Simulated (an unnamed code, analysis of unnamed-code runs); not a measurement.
# V_Se in monolayer InSe: energy, spin and levels, part 2 of 2

Question: what does V_Se cost in monolayer InSe, which spin state does it take, and where do its states lie against the vacuum level? Model: a cell of 32 host atoms with 1 Se taken out, with vacuum above and below.

unnamed code; plane-wave PAW DFT, PBEsol; supercells relaxed in a periodic cell with vacuum, the primitive cell and the final single points with the Coulomb interaction cut along the normal.

So far. Step 4 (Band edges against the vacuum level): No search for the edges ended, so they are those of this mesh alone, and the true gap can be smaller. The valence top lies 5.44 eV and the conduction bottom 3.72 eV below the vacuum level: a gap of 1.72 eV.

## Step 5: Relaxing the neutral defect

Level of this step: plane-wave PAW DFT, PBEsol, fully periodic cell with vacuum; relaxation of a defect in a monolayer at fixed charge, a uniform background where charged; PAW set soft_1 (unnamed code).

Atoms start from random displacements, so no symmetry is imposed. The relaxation runs in a plain periodic cell, 17 Å high against 34 Å with the cut-off, with 14 Å between the perfect sheet and its image; that is cheaper, but a defect with a dipole feels the field of its images there. Several total moments are run in turn (0 without spin polarisation, the others held), because an open shell can settle in more than one spin state.

q0.relax/input.yaml

```yaml
crystal:
  lattice:
    - [16.06482884, 0.0, 0.0]
    - [-4.01620721, 11.07813701, 0.0]
    - [0.0, 0.0, 17.0]
  atoms:
    - { symbol: In, position: [-0.00120686, -0.00482746, 0.51869638] }
    - { symbol: In, position: [0.05954758, 0.23819031, 0.48130362] }
    - { symbol: Se, position: [0.10004561, 0.40018241, 0.59914405] }
    - { symbol: Se, position: [0.20829512, 0.33318044, 0.40085595] }
    - { symbol: In, position: [-0.00120686, 0.49517254, 0.51869638] }
    - { symbol: In, position: [0.05954758, 0.73819031, 0.48130362] }
    - { symbol: Se, position: [0.10004561, 0.90018241, 0.59914405] }
    - { symbol: Se, position: [0.20829512, 0.83318044, 0.40085595] }
    - { symbol: In, position: [0.24879314, -0.00482746, 0.51869638] }
    - { symbol: In, position: [0.30954758, 0.23819031, 0.48130362] }
    - { symbol: Se, position: [0.35004561, 0.40018241, 0.59914405] }
    - { symbol: In, position: [0.24879314, 0.49517254, 0.51869638] }
    - { symbol: In, position: [0.30954758, 0.73819031, 0.48130362] }
    - { symbol: Se, position: [0.35004561, 0.90018241, 0.59914405] }
    - { symbol: Se, position: [0.45829512, 0.83318044, 0.40085595] }
    - { symbol: In, position: [0.49879314, -0.00482746, 0.51869638] }
    - { symbol: In, position: [0.55954758, 0.23819031, 0.48130362] }
    - { symbol: Se, position: [0.60004561, 0.40018241, 0.59914405] }
    - { symbol: Se, position: [0.70829512, 0.33318044, 0.40085595] }
    - { symbol: In, position: [0.49879314, 0.49517254, 0.51869638] }
    - { symbol: In, position: [0.55954758, 0.73819031, 0.48130362] }
    - { symbol: Se, position: [0.60004561, 0.90018241, 0.59914405] }
    - { symbol: Se, position: [0.70829512, 0.83318044, 0.40085595] }
    - { symbol: In, position: [0.74879314, -0.00482746, 0.51869638] }
    - { symbol: In, position: [0.80954758, 0.23819031, 0.48130362] }
    - { symbol: Se, position: [0.85004561, 0.40018241, 0.59914405] }
    - { symbol: Se, position: [0.95829512, 0.33318044, 0.40085595] }
    - { symbol: In, position: [0.74879314, 0.49517254, 0.51869638] }
    - { symbol: In, position: [0.80954758, 0.73819031, 0.48130362] }
    - { symbol: Se, position: [0.85004561, 0.90018241, 0.59914405] }
    - { symbol: Se, position: [0.95829512, 0.83318044, 0.40085595] }
basis:
  ecutwfc: 420
  xc_grid: 2
hamiltonian:
  xc: pbesol
  pseudopotentials: { kind: paw, paw: { folder: soft_1 }, xc_functional: pbe }
kpoints:
  mp_grid: { grid: [2, 3, 1] }
scf:
  occupations: { method: fixed }
  max_iter: 80
output:
  forces: true
relax:
  f_tol: 0.02
  max_steps: 80
  random_displacement: { amplitude: 0.08, seed: 1633 }
```

The run is started by

```bash
dft run input.yaml --threads 32 --pin off --max-ram 84787MiB --backend cuda --events-out ev --progress --plain --runs-dir out --max-vram 78GiB
```

Numbers of over 12 decimals in the logs are rounded to 6 here.

Output:

```text
[... repeated set-up lines and file paths are left out, and long positions are rounded to six places ...]
[...]
Crystal: 31 atoms, lattice volume = 3025.462 Å³
Basis set: ecut = 420 eV, 59153 PW (Γ), exchange–correlation on 216×160×240 points (8 copies of the dense FFT grid, shifted against one another)
Bands: 269, of which v1, the nominal top of the filled ones, is band 224 counted from 1 (223 counted from 0)
Symmetry: 1 space group operations
k-points: 4 of 6 (time reversal used)
[...]
SCF iter   1: F=—  HF=-169784.743418 eV  |F-HF|=—  |Δ(HF+E_count)|=         —  Δρ=1.61e-2  dr2=1.46e1  ethr=3.10e-3  ⟨swp⟩=5.2  Hψ=3461  notcnv=0  defer=169
[...]
SCF iter   2: F=—  HF=-169780.799534 eV  |F-HF|=—  |Δ(HF+E_count)|=    3.94e0  Δρ=7.48e-3  dr2=1.98e0  ethr=3.10e-3  ⟨swp⟩=3.0  Hψ=1497  notcnv=0  defer=166
[...]
SCF iter  10: F=-169780.519389 eV  HF=-169780.519391 eV  |F-HF|=2.16e-6  |Δ(HF+E_count)|=   1.02e-5  Δρ=7.33e-6  dr2=4.95e-6  ethr=2.23e-9  ⟨swp⟩=4.0  Hψ=3034  notcnv=0
SCF 1 converged in 10 iterations: F = -169780.519389 eV  dr2 = 4.95e-6
[...]
relax step   1: F+E_penalty+E_count = -169780.51938929 eV  Δ(F+E_penalty+E_count) = +0.000e0 eV  max|allowed force component| = 1.218e0 eV/Å  Δτ_max = 0.0000 Å  (10 SCF iters, dr2 threshold 1.00e-5 eV, accepted)
[...]
relax step   2: F+E_penalty+E_count = -169781.41995573 eV  Δ(F+E_penalty+E_count) = -9.006e-1 eV  max|allowed force component| = 5.668e-1 eV/Å  Δτ_max = 0.1949 Å  (6 SCF iters, dr2 threshold 9.28e-5 eV, accepted)
relax step   3: F+E_penalty+E_count = -169781.69804290 eV  Δ(F+E_penalty+E_count) = -2.781e-1 eV  max|allowed force component| = 1.859e-1 eV/Å  Δτ_max = 0.2000 Å  (6 SCF iters, dr2 threshold 2.01e-5 eV, accepted)
relax step   4: F+E_penalty+E_count = -169781.75469481 eV  Δ(F+E_penalty+E_count) = -5.665e-2 eV  max|allowed force component| = 1.047e-1 eV/Å  Δτ_max = 0.1375 Å  (8 SCF iters, dr2 threshold 3.72e-6 eV, accepted)
relax step   5: F+E_penalty+E_count = -169781.76518871 eV  Δ(F+E_penalty+E_count) = -1.049e-2 eV  max|allowed force component| = 7.880e-2 eV/Å  Δτ_max = 0.0799 Å  (7 SCF iters, dr2 threshold 1.18e-6 eV, accepted)
relax step   6: F+E_penalty+E_count = -169781.76827649 eV  Δ(F+E_penalty+E_count) = -3.088e-3 eV  max|allowed force component| = 3.941e-2 eV/Å  Δτ_max = 0.0234 Å  (5 SCF iters, dr2 threshold 1.97e-6 eV, accepted)
relax step   7: F+E_penalty+E_count = -169781.76968240 eV  Δ(F+E_penalty+E_count) = -1.406e-3 eV  max|allowed force component| = 2.270e-2 eV/Å  Δτ_max = 0.0307 Å  (7 SCF iters, accepted)
relax step   8: F+E_penalty+E_count = -169781.77069312 eV  Δ(F+E_penalty+E_count) = -1.011e-3 eV  max|allowed force component| = 1.074e-2 eV/Å  Δτ_max = 0.0363 Å  (7 SCF iters, accepted)
[...]
relax step   9: F+E_penalty+E_count = -169781.77084345 eV  Δ(F+E_penalty+E_count) = -1.503e-4 eV  max|allowed force component| = 8.264e-3 eV/Å  Δτ_max = 0.0251 Å  (7 SCF iters, accepted)
[...]
E_aug_tail   = -0.003441  (compensation charges beyond the density's cutoff)
  E_ewald      = 40271.581610
  E_core_change = 18.901233  (= ΣΔE_core)
  E_smearing   = -0.000000  (= −TS)
  E_closure    = 0.000000  (closes the sum)
  Σ components = -169781.770843   (vs F -169781.770843, Δ=0.00e0)
--- Forces (eV/Å), atoms counted from 1 ---
  atom   1  In     0.00132958    -0.00567658     0.00031262
  atom   2  In    -0.00591078    -0.00723436    -0.00149207
  atom   3  Se     0.00009530    -0.00187841    -0.00253124
  atom   4  Se     0.00159226     0.00040882     0.00399655
  atom   5  In    -0.00358304     0.00303269    -0.00123600
  atom   6  In    -0.00257645     0.00727165    -0.00208129
  atom   7  Se     0.00196820     0.00201125     0.00201306
  atom   8  Se     0.00112255    -0.00048709    -0.00279524
  atom   9  In    -0.00051228    -0.00374987     0.00225948
  atom  10  In     0.00076854    -0.00145250     0.00278479
  atom  11  Se    -0.00123331    -0.00386077    -0.00588642
  atom  12  In    -0.00256849     0.00826415    -0.00005223
  atom  13  In     0.00195065     0.00328798    -0.00256561
  atom  14  Se    -0.00052720     0.00331953     0.00076991
  atom  15  Se    -0.00263459    -0.00064902    -0.00183525
  atom  16  In    -0.00084201    -0.00299353    -0.00150121
  atom  17  In    -0.00193719     0.00148688    -0.00049661
  atom  18  Se     0.00055238    -0.00419037    -0.00109165
  atom  19  Se     0.00046964    -0.00182241     0.00383627
  atom  20  In     0.00486817    -0.00076092    -0.00018202
  atom  21  In    -0.00262293    -0.00135532     0.00586284
  atom  22  Se     0.00281244     0.00320661     0.00153436
  atom  23  Se     0.00118758    -0.00268817     0.00037955
  atom  24  In    -0.00133858    -0.00380296     0.00192568
  atom  25  In     0.00420943    -0.00322152     0.00034383
  atom  26  Se    -0.00440006    -0.00124113     0.00159612
  atom  27  Se     0.00529362     0.00144152    -0.00132041
  atom  28  In     0.00126850     0.00756372     0.00137964
  atom  29  In     0.00046470     0.00510058    -0.00118129
  atom  30  Se    -0.00207132     0.00419943     0.00207656
  atom  31  Se     0.00279823    -0.00351759    -0.00488034
  max |Σ_I F_I| component: 5.76e-5 eV/Å
--- Relaxed structure (9 steps of the walk, 9 accepted, 0 SCFs on fresh bases) ---
  F+E_penalty+E_count = -169781.77084345 eV   max|allowed force component| = 8.264e-3 eV/Å
  atoms:
    - { symbol: In, position: [0.000738, -0.002929, 0.509872] }
    - { symbol: In, position: [0.067281, 0.240259, 0.472406] }
    - { symbol: Se, position: [0.100688, 0.395752, 0.593286] }
    - { symbol: Se, position: [0.227975, 0.331919, 0.403910] }
    - { symbol: In, position: [-0.000386, 0.493959, 0.515067] }
    - { symbol: In, position: [0.062289, 0.739639, 0.482322] }
    - { symbol: Se, position: [0.101302, 0.907661, 0.596142] }
    - { symbol: Se, position: [0.211669, 0.836973, 0.403384] }
    - { symbol: In, position: [0.255027, 0.001550, 0.521222] }
    - { symbol: In, position: [0.340252, 0.249262, 0.487080] }
    - { symbol: Se, position: [0.350565, 0.402416, 0.610475] }
    - { symbol: In, position: [0.254108, 0.493189, 0.520156] }
    - { symbol: In, position: [0.309769, 0.737382, 0.484263] }
    - { symbol: Se, position: [0.349784, 0.895982, 0.602897] }
    - { symbol: Se, position: [0.457417, 0.834824, 0.401835] }
    - { symbol: In, position: [0.496749, 0.000257, 0.520240] }
    - { symbol: In, position: [0.534860, 0.249271, 0.486912] }
    - { symbol: Se, position: [0.600414, 0.402657, 0.610558] }
    - { symbol: Se, position: [0.688995, 0.332784, 0.404611] }
    - { symbol: In, position: [0.498325, 0.494650, 0.530561] }
    - { symbol: In, position: [0.557479, 0.736290, 0.478421] }
    - { symbol: Se, position: [0.601333, 0.901126, 0.594366] }
    - { symbol: Se, position: [0.705513, 0.823545, 0.397313] }
    - { symbol: In, position: [0.747080, -0.004365, 0.509090] }
    - { symbol: In, position: [0.803332, 0.240002, 0.472583] }
    - { symbol: Se, position: [0.848997, 0.396002, 0.593194] }
    - { symbol: Se, position: [0.958592, 0.334216, 0.396373] }
    - { symbol: In, position: [0.743193, 0.493124, 0.521564] }
    - { symbol: In, position: [0.809077, 0.735992, 0.482169] }
    - { symbol: Se, position: [0.852180, 0.909895, 0.592125] }
    - { symbol: Se, position: [0.956689, 0.825116, 0.398948] }
```

Elapsed: 9.3 s, on 1 × NVIDIA GB200 with 32 threads of Arm Neoverse V2, shared host; peak memory 1.7 GiB; 33 s of CPU time.

In the next tables energies count from the displaced start, and moves from the positions in the input.

The steps of the relaxation:

```csv
step,energy less that of the first step (eV),largest force component (eV/Å)
1,0.0000,1.2184
2,-0.9006,0.5668
3,-1.1787,0.1859
4,-1.2353,0.1047
5,-1.2458,0.0788
6,-1.2489,0.0394
7,-1.2503,0.0227
8,-1.2513,0.0107
9,-1.2515,0.0083
```

The atoms that moved most (Å, from the sites as typed, ahead of the random displacement, the mean shift of all atoms taken out):

```csv
atom,dx,dy,dz,length
In17,-0.446,0.113,0.099,0.470
In10,0.444,0.113,0.101,0.469
Se4,0.316,-0.024,0.055,0.322
Se19,-0.313,-0.014,0.067,0.321
In20,-0.010,-0.016,0.205,0.206
Se18,-0.009,0.018,0.197,0.198
Se11,-0.005,0.015,0.196,0.196
In2,0.111,0.013,-0.148,0.186
```

The relaxed structure:

```xyz
31
Lattice="16.0648 0.0000 0.0000 -4.0162 11.0781 0.0000 0.0000 0.0000 17.0000" Properties=species:S:1:pos:R:3
In    0.0236   -0.0325    8.6678
In    0.1159    2.6616    8.0310
Se    0.0282    4.3842   10.0859
Se    2.3292    3.6771    6.8665
In   -1.9900    5.4722    8.7562
In   -1.9699    8.1938    8.1994
Se   -2.0180   10.0552   10.1344
Se    0.0390    9.2721    6.8575
In    4.0908    0.0172    8.8607
In    4.4650    2.7613    8.2804
Se    4.0155    4.4581   10.3780
In    2.1015    5.4636    8.8427
In    2.0149    8.1688    8.2324
Se    2.0207    9.9258   10.2493
Se    3.9956    9.2483    6.8311
In    7.9792    0.0028    8.8441
In    7.5913    2.7614    8.2775
Se    8.0283    4.4607   10.3795
Se    9.7322    3.6866    6.8784
In    6.0190    5.4798    9.0195
In    5.9987    8.1567    8.1331
Se    6.0411    9.9828   10.1043
Se    8.0263    9.1234    6.7543
In   12.0193   -0.0484    8.6545
In   11.9415    2.6588    8.0339
Se   12.0486    4.3869   10.0842
Se   14.0573    3.7025    6.7383
In    9.9587    5.4629    8.8665
In   10.0418    8.1534    8.1969
Se   10.0358   10.0800   10.0660
Se   12.0552    9.1408    6.7822
```

The atoms nearest to the centre after the run:

```csv
atom,distance (Å)
In10,2.333
In17,2.337
In20,2.839
Se4,3.695
Se19,3.708
Se18,4.161
Se11,4.162
In9,4.628
In16,4.641
In21,4.656
```

All neutral relaxations:

```csv
moment (μB),filling,outcome,structures computed,largest displacement from the input (Å),added thickness (Å),time
0,fixed,converged,9,0.47,0.27,9.3 s
2,smeared,converged,12,0.49,0.55,33 s
```

With the common shift of the atoms taken out, the largest displacement is 0.47 Å, and the sheet with its defect is 0.27 Å thicker than the perfect one.

## Step 6: Energies and states on the vacuum scale

Single points with the cut-off give energies without the images along the normal, and levels against the vacuum; the images in the plane remain.

The cell differs from the one that the last finished run ended in (c 17.000 → 34.000 Å).

q0.point.pbesol/input.yaml

```yaml
crystal:
  lattice:
    - [16.06482884, 0.0, 0.0]
    - [-4.01620721, 11.07813701, 0.0]
    - [0.0, 0.0, 34.0]
  atoms:
    - { symbol: In, position: [0.00073795, -0.00292865, 0.50493609] }
    - { symbol: In, position: [0.06728113, 0.24025912, 0.48620293] }
[... 1 atom line left out ...]
    - { symbol: Se, position: [0.22797471, 0.33191863, 0.45195497] }
[... 5 atom lines left out ...]
    - { symbol: In, position: [0.34025162, 0.24926166, 0.49354017] }
[... 6 atom lines left out ...]
    - { symbol: In, position: [0.53485973, 0.24927117, 0.49345611] }
    - { symbol: Se, position: [0.60041388, 0.4026571, 0.5552788] }
    - { symbol: Se, position: [0.6889952, 0.33278378, 0.45230574] }
    - { symbol: In, position: [0.49832536, 0.49465042, 0.51528052] }
[... 10 atom lines left out ...]
    - { symbol: Se, position: [0.95668868, 0.82511596, 0.44947402] }
  periodic: [true, true, false]
basis:
  ecutwfc: 420
  xc_grid: 2
hamiltonian:
  xc: pbesol
  pseudopotentials: { kind: paw, paw: { folder: soft_1 }, xc_functional: pbe }
kpoints:
  mp_grid: { grid: [2, 3, 1] }
scf:
  occupations: { method: fixed }
  max_iter: 80
output:
  forces: true
  eigenvalues: true
  eigenstates: { localisation: true }
  populations: true
  dos: { e_range: [-4, 4], de: 0.05, method: smearing }
checkpoint:
  write: "../q0.point.pbesol.run"
  compress: false
  write_wavefunctions: false
  write_every: 100000
```

Output:

```text
[...]
Crystal: 31 atoms, lattice volume = 6050.925 Å³
Basis set: ecut = 420 eV, 118273 PW (Γ), exchange–correlation on 216×160×480 points (8 copies of the dense FFT grid, shifted against one another)
Bands: 269, of which v1, the nominal top of the filled ones, is band 224 counted from 1 (223 counted from 0)
[...]
k-points: 4 of 6 (time reversal used)
[...]
SCF iter   2: F=—  HF=-169782.341323 eV  |F-HF|=—  |Δ(HF+E_count)|=    3.76e0  Δρ=5.72e-3  dr2=3.09e0  ethr=3.10e-3  ⟨swp⟩=5.0  Hψ=2156  notcnv=0  defer=170
[...]
SCF iter  12: F=—  HF=-169781.770632 eV  |F-HF|=—  |Δ(HF+E_count)|=   1.50e-7  Δρ=1.63e-6  dr2=2.35e-7  ethr=4.84e-10  ⟨swp⟩=2.8  Hψ=1489  notcnv=0  defer=168
SCF iter  13: F=-169781.770632 eV  HF=-169781.770632 eV  |F-HF|=1.23e-8  |Δ(HF+E_count)|=   1.64e-7  Δρ=6.97e-7  dr2=6.57e-8  ethr=2.23e-11  ⟨swp⟩=31.5  Hψ=8614  notcnv=0
SCF 1 converged in 13 iterations: F = -169781.770632 eV  dr2 = 6.57e-8
[...]
SCF converged after 13 iterations
Free energy (F): -169781.770632 eV
[...]
Fermi energy:    -5.373799 eV
[...]
--- Löwdin populations: 31 sites ---
[...]
spilling = 0.002512 (of n_electrons = 448.000000)
[...]
```

Wall time 9.5 s (1 × NVIDIA GB200 with 32 threads); peak memory 5.6 GiB.

In the SCF lines HF is the Harris–Foulkes energy and dr2 the Hartree energy of the density residual, in eV; the loop may stop once dr2 is under the threshold and the program's other checks hold. Hψ counts applications of the Hamiltonian.

With the cut-off the largest force on the relaxed structure is 0.009 eV/Å, so the structure stays at rest.

States next to the filling edge at the first k-point, on the run's own zero (eigenstates.tsv). The participation number counts the atoms that a state is spread over, of 31; bands count from 0.

```csv
spin,band,energy (eV),occupation,participation,largest share on,share
both,218,-6.394,2.00,15.0,Se19,0.12
both,219,-6.215,2.00,15.2,Se8,0.13
both,220,-6.180,2.00,18.8,Se15,0.10
both,221,-5.825,2.00,19.9,In16,0.08
both,222,-5.673,2.00,21.3,Se19,0.08
both,223,-5.383,2.00,24.8,Se4,0.06
both,224,-3.874,0.00,10.9,In20,0.20
both,225,-3.772,0.00,26.4,In10,0.07
both,226,-3.677,0.00,11.0,In17,0.17
both,227,-3.309,0.00,22.3,In25,0.09
both,228,-3.254,0.00,25.1,In28,0.06
```

Under PBEsol at the first k-point of a 2×3×1 Γ-centred mesh, the highest filled state is spread over 25 of 31 atoms, and the lowest empty one, 1.51 eV above it, is spread over 11 of 31 atoms.

Formation energy from total energies, with Se (trigonal (grey) selenium) as references:

```csv
total moment (μB),formation energy (eV)
0,1.99
2,3.15
```

At the limits that the elements set: 1.18 eV (In-rich) and 1.99 eV (Se-rich); other compounds of these elements are not counted.

## Step 7: What came out

| Quantity | Value |
| --- | --- |
| valence top of the perfect sheet below vacuum | 5.44 eV |
| gap of the perfect sheet (PBEsol), on this mesh alone | 1.72 eV |
| largest displacement, common shift taken out | 0.47 Å |
| atoms nearest to the centre | In 2.33, In 2.34, In 2.84, Se 3.70, Se 3.71, Se 4.16, Se 4.16 Å |
| formation energy, elements as references (PBEsol) | 1.99 eV |
| moment of the lowest state among those obtained | 0 μB |
| levels over 0.1 eV inside the gap, on about a quarter of the atoms or fewer | 0 |
| further levels over 0.1 eV inside the gap, spread wider | 1 |

In words: Under PBEsol the neutral defect costs 1.99 eV against the perfect sheet and the elements' reference phases, lowest with the moment held at 0 μB; the state with 2 μB lies 1.16 eV higher. The two ended in unlike structures (atoms up to 0.6 Å apart), and neither moment was tried on the other's structure, so this difference is not that of the spin alone. At the first k-point no level inside the gap and clear of its edges is confined to about a quarter of the atoms or fewer. 1 more level lies inside the gap, spread over more atoms. What this leaves open: the images lie 11.8 Å apart in the plane; semilocal functionals make the gap too small and spread bound carriers; Kohn–Sham levels are not transition levels, and excitons, strong in sheets, are left out; a free-standing sheet, no substrate.

[Logs are printed without paths, hosts, clocks, repeated set-up lines and the standing remarks that a program may print on its own settings, such as how far it seeks lower states.]

[Hosts, paths, dates, database ids (printed as entryN), source tags and the programs' standing remarks are cut or masked in the printed files.]

[Maps of the electrostatic potential energy from the unnamed code leave out the sawtooth potential of an applied field or a dipole correction, so their vacuum need not be flat.]
